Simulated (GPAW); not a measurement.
## CsPbF3 (Pm-3m): changed settings of a GW run in GPAW

Aim: change inputs of a GW run on CsPbF3 (Pm-3m) and see what moves.

Main program and level: GPAW 26.7.0; LDA and many-body steps on it, plane waves.

## 1. Starting point

The structure is cubic, space group Pm-3m (No. 221). The conventional cell has a = 4.775 Å, b = 4.775 Å, c = 4.775 Å, α = 90.00°, β = 90.00°, γ = 90.00°. Nearest to Cs lie 12 F at 3.38 Å. Pb has 6 F at 2.39 Å nearest. F has 2 Pb at 2.39 Å and 4 Cs at 3.38 Å nearest. Farther neighbours and most contacts between anions are not listed.

Structure file:

```cif
data_structure
_symmetry_space_group_name_H-M 'P 1'
_symmetry_Int_Tables_number 1
_cell_length_a 4.7748
_cell_length_b 4.7748
_cell_length_c 4.7748
_cell_angle_alpha 90.000
_cell_angle_beta 90.000
_cell_angle_gamma 90.000
_cell_volume 108.86
loop_
_atom_site_label
_atom_site_type_symbol
_atom_site_fract_x
_atom_site_fract_y
_atom_site_fract_z
_atom_site_occupancy
Cs1 Cs 0.50000 0.50000 0.50000 1
Pb2 Pb 0.00000 0.00000 0.00000 1
F3 F 0.50000 0.00000 0.00000 1
F4 F 0.00000 0.50000 0.00000 1
F5 F 0.00000 0.00000 0.50000 1
```

The cell and positions come from the Crystallography Open Database and are kept as given unless a step says otherwise. Spin-orbit coupling is left out unless a step names it.

## 2. Base

This step: GPAW 26.7.0; G0W0 on LDA, plane waves, PAW.

G0W0 replaces the xc potential by the self-energy, built once from these orbitals. Only a window of levels is corrected, while the sums run over the empty bands that the input names.

run.py

```python
import json
import numpy as np
from gpaw.mpi import world
from gpaw.response.g0w0 import G0W0

gw = G0W0('full.gpw',
    filename='gw',
    kpts=[0, 3],
    bands=(20, 24),
    ecut=39,
    nbands=60,
    integrate_gamma='WS',
    ppa=True)
gw.calculate()
res = {mode: {k: v for k, v in r.items() if k != 'sigma_eskwn'}
       for mode, r in gw.all_results.items()}

if world.rank == 0:
    with open('result.json', 'w') as f:
        json.dump(res, f, default=lambda x: x.tolist())
```

Run with:

```
> mpirun -n 4 gpaw python run.py
```

Numbers of over 12 decimals in the logs are rounded to 6 here.

Output:

```text
Using integrator: PointIntegrator
FrequencyGridDescriptor(from 0.000+0.000j to 0.000+27.211j eV, 2 points)
Nonperiodic BCs:  [False False False]
Using integrator: PointIntegrator
FrequencyGridDescriptor(from 0.000+0.000j to 0.000+27.211j eV, 2 points)
Nonperiodic BCs:  [False False False]
  ___  _ _ _
 |   || | | |
 | | || | | |
 |__ ||_____|
 |___|

BZ k-points: Symmetries present (total): 48

  [... matrices ...]
8 k-points: 2 x 2 x 2 Monkhorst-Pack grid + [1/4,1/4,1/4]
4 k-points in the irreducible part of the Brillouin zone
       k-points in crystal coordinates                weights
   0:     0.00000000    0.00000000    0.00000000          1/8
   1:     0.50000000    0.00000000    0.00000000          3/8
   2:     0.50000000    0.50000000    0.00000000          3/8
   3:     0.50000000    0.50000000    0.50000000          1/8

Distributing spins, k-points and bands (1 x 2 x 4) over 4 processes
Number of blocks: 1

Quasi particle states:
k-points (IBZ indices): [0, 3]
Band range: (20, 24)
  [... matrices ...]
Computational parameters:
Plane wave cut-off: 39 eV
Number of bands: 60
Coulomb cutoff: None
Broadening: 0.1 eV

fxc modes: GW
Kernel: RPA
Using Godby-Needs plasmon-pole approximation:
  Fitting energy: i*E0, E0 = 1.000 Hartree
Summing all q:

Calculating screened Coulomb potential
No Coulomb truncation
FrequencyGridDescriptor(from 0.000+0.000j to 0.000+27.211j eV, 2 points)
Removing empty qpoint cache files...

Calculating chi0 body with:
    Ground state adapter containing:
    Number of spins: 1
    Number of kpoints: 8
    Number of irreducible kpoints: 4
    Number of completely occupied states: 22
    Number of partially occupied states: 22
    Occupied states memory: 6.607452 M / cpu

    Linear response parametrization:
    q_c: [0.0, 0.0, 0.0]
    Number of frequency points: 2
    Planewave cutoff: 39.0
    Number of bands: 60
    Number of planewaves: 57
    Broadening (eta): 1e-06
    comm.size: 4
    kncomm.size: 4
    blockcomm.size: 1

    Memory estimate of potentially large arrays:
        chi0_wGG: 0.099152 M / cpu
Integrating chi0 body.

Symmetries of q_c:
    Direct symmetries (Uq -> q): 48
    Indirect symmetries (TUq -> q): 0
In total 48 allowed symmetries.

  [... matrices ...]
4 groups of equivalent kpoints. 50.0% reduction.

Integral kind: response function
Integrating chi0 head and wings.

Symmetries of q_c:
    Direct symmetries (Uq -> q): 48
    Indirect symmetries (TUq -> q): 0
In total 48 allowed symmetries.

  [... matrices ...]
4 groups of equivalent kpoints. 50.0% reduction.

Integral kind: response function wings

Calculating chi0 body with:
    Ground state adapter containing:
    Number of spins: 1
    Number of kpoints: 8
    Number of irreducible kpoints: 4
    Number of completely occupied states: 22
    Number of partially occupied states: 22
    Occupied states memory: 6.607452 M / cpu

    Linear response parametrization:
[... the further q-points ...]

Results:
f:      Occupation numbers
eps:     KS-eigenvalues [eV]
vxc:     KS vxc [eV]
exx:     Exact exchange [eV]
sigma:   Self-energies [eV]
dsigma:  Self-energy derivatives
Z:       Renormalization factors
qp:      QP-energies [eV]

k-point 0 (0): (0.000, 0.000, 0.000)                GW
band       f     eps     vxc     exx   sigma  dsigma       Z      qp
                                                                   GW
  20   1.000   0.255 -22.963 -30.298   5.363  -0.305   0.766  -1.255
  21   1.000   0.255 -22.963 -30.298   5.365  -0.305   0.766  -1.255
  22   0.000   8.176  -9.773  -4.852  -3.137  -0.164   0.859   9.707
  23   0.000   8.387  -8.750  -4.052  -2.974  -0.163   0.860   9.869

k-point 1 (3): (0.500, 0.500, 0.500)                GW
band       f     eps     vxc     exx   sigma  dsigma       Z      qp
                                                                   GW
  20   1.000   0.419 -23.268 -30.767   5.440  -0.306   0.765  -1.156
  21   1.000   4.044 -24.256 -27.890   3.137  -0.236   0.809   3.642
  22   0.000   6.437 -11.834  -7.075  -2.760  -0.176   0.850   8.136
  23   0.000   6.437 -11.834  -7.075  -2.761  -0.176   0.850   8.135
```

The job ended after 8.3 s (4 MPI ranks of Arm Neoverse V1, shared host; peak memory 1.4 GiB).

This step gave:

- G0W0 gap on the points computed: 4.494 eV
- least direct G0W0 gap on the computed points: 4.494 eV
- Z at the valence top: 0.8089
- Z at the conduction bottom: 0.8504
- starting gap on the mesh: 2.393 eV
- k of the valence top: 0.5, 0.5, 0.5
- k of the conduction bottom: 0.5, 0.5, 0.5

The gap on the mesh goes from 2.39 eV to 4.49 eV, a correction of +2.10 eV.

## 3. Unknown kernel

This step: G0W0 with a vertex from the B3LYP kernel on LDA, plane waves, PAW.

run.py: that of step 2 with these lines changed.

```diff
@@ -9,6 +9,7 @@
     bands=(20, 24),
-    ecut=39,
-    nbands=60,
+    ecut=52,
+    nbands=92,
     integrate_gamma='WS',
-    ppa=True)
+    ppa=True,
+    xc='B3LYP')
 gw.calculate()
```

Run with:

```
> mpirun -n 4 gpaw python run.py
```

Output:

```text
Using integrator: PointIntegrator
FrequencyGridDescriptor(from 0.000+0.000j to 0.000+27.211j eV, 2 points)
Nonperiodic BCs:  [False False False]
Using integrator: PointIntegrator
FrequencyGridDescriptor(from 0.000+0.000j to 0.000+27.211j eV, 2 points)
Nonperiodic BCs:  [False False False]

--- the script ended with ---
AttributeError: 'XCFlags' object has no attribute 'xc'
```

Run time: 13 s. Hardware: 4 MPI ranks; peak memory 0.58 GiB.

The run stopped with an error after 13 s.

The program's words: AttributeError: 'XCFlags' object has no attribute 'xc'

The fault put into this input: unknown kernel.

## 4. The runs together

Times are wall times on 4 MPI ranks of Arm Neoverse V1, shared host, good to a factor of about two.

| run | mesh | bands | screening cutoff (eV) | DFT gap (eV) | gap on the mesh (eV) | direct (eV) | time |
| --- | --- | --- | --- | --- | --- | --- | --- |
| base | 2×2×2 | 60 | 39 | 2.393 | 4.494 | 4.494 | 8.3 s |

## 5. Results

| Property | Result |
| --- | --- |
| base | 4.494 eV |
| known limits | not at the basis limit; no spin-orbit coupling; coarse k mesh |

Bands and cutoff are finite, so the gap is not at the basis limit. The miss can reach some tenths of an eV and take either sign; the mesh is an error of its own. These stock PAW sets were not made for GW. In the G0W0 run levels were corrected at 2 k points alone, so a gap called «on the mesh» is the least over those, and an edge elsewhere would be missed. The 2×2×2 mesh is coarse for this cell, which bears on the long-range parts of exchange and screening. Mesh or cutoff lie under what a gap needs, so these runs test behaviour and cost; their gaps are not to be quoted. Where an edge is built on 6p states of lead, bismuth or thallium, scalar-relativistic gaps usually stand too wide, by a few tenths to over one eV. This is the ideal cubic cell; many perovskites, halides above all, are cubic only on average, and local tilts or off-centring can widen the gap. The many-body steps are scalar-relativistic: spin-orbit coupling is not in them.

[Paths, hosts, dates, memory and timing lines, banners, echoed tables and standing remarks are left out of the program output.]

[Logs are printed without paths, hosts, clocks, repeated set-up lines and the standing remarks that a program may print on its own settings, such as how far it seeks lower states.]

[Runs of the session that timed out or met a known fault of the program may be left out.]

[Hosts, paths, dates, database ids (printed as entryN), source tags and the programs' standing remarks are cut or masked in the printed files.]
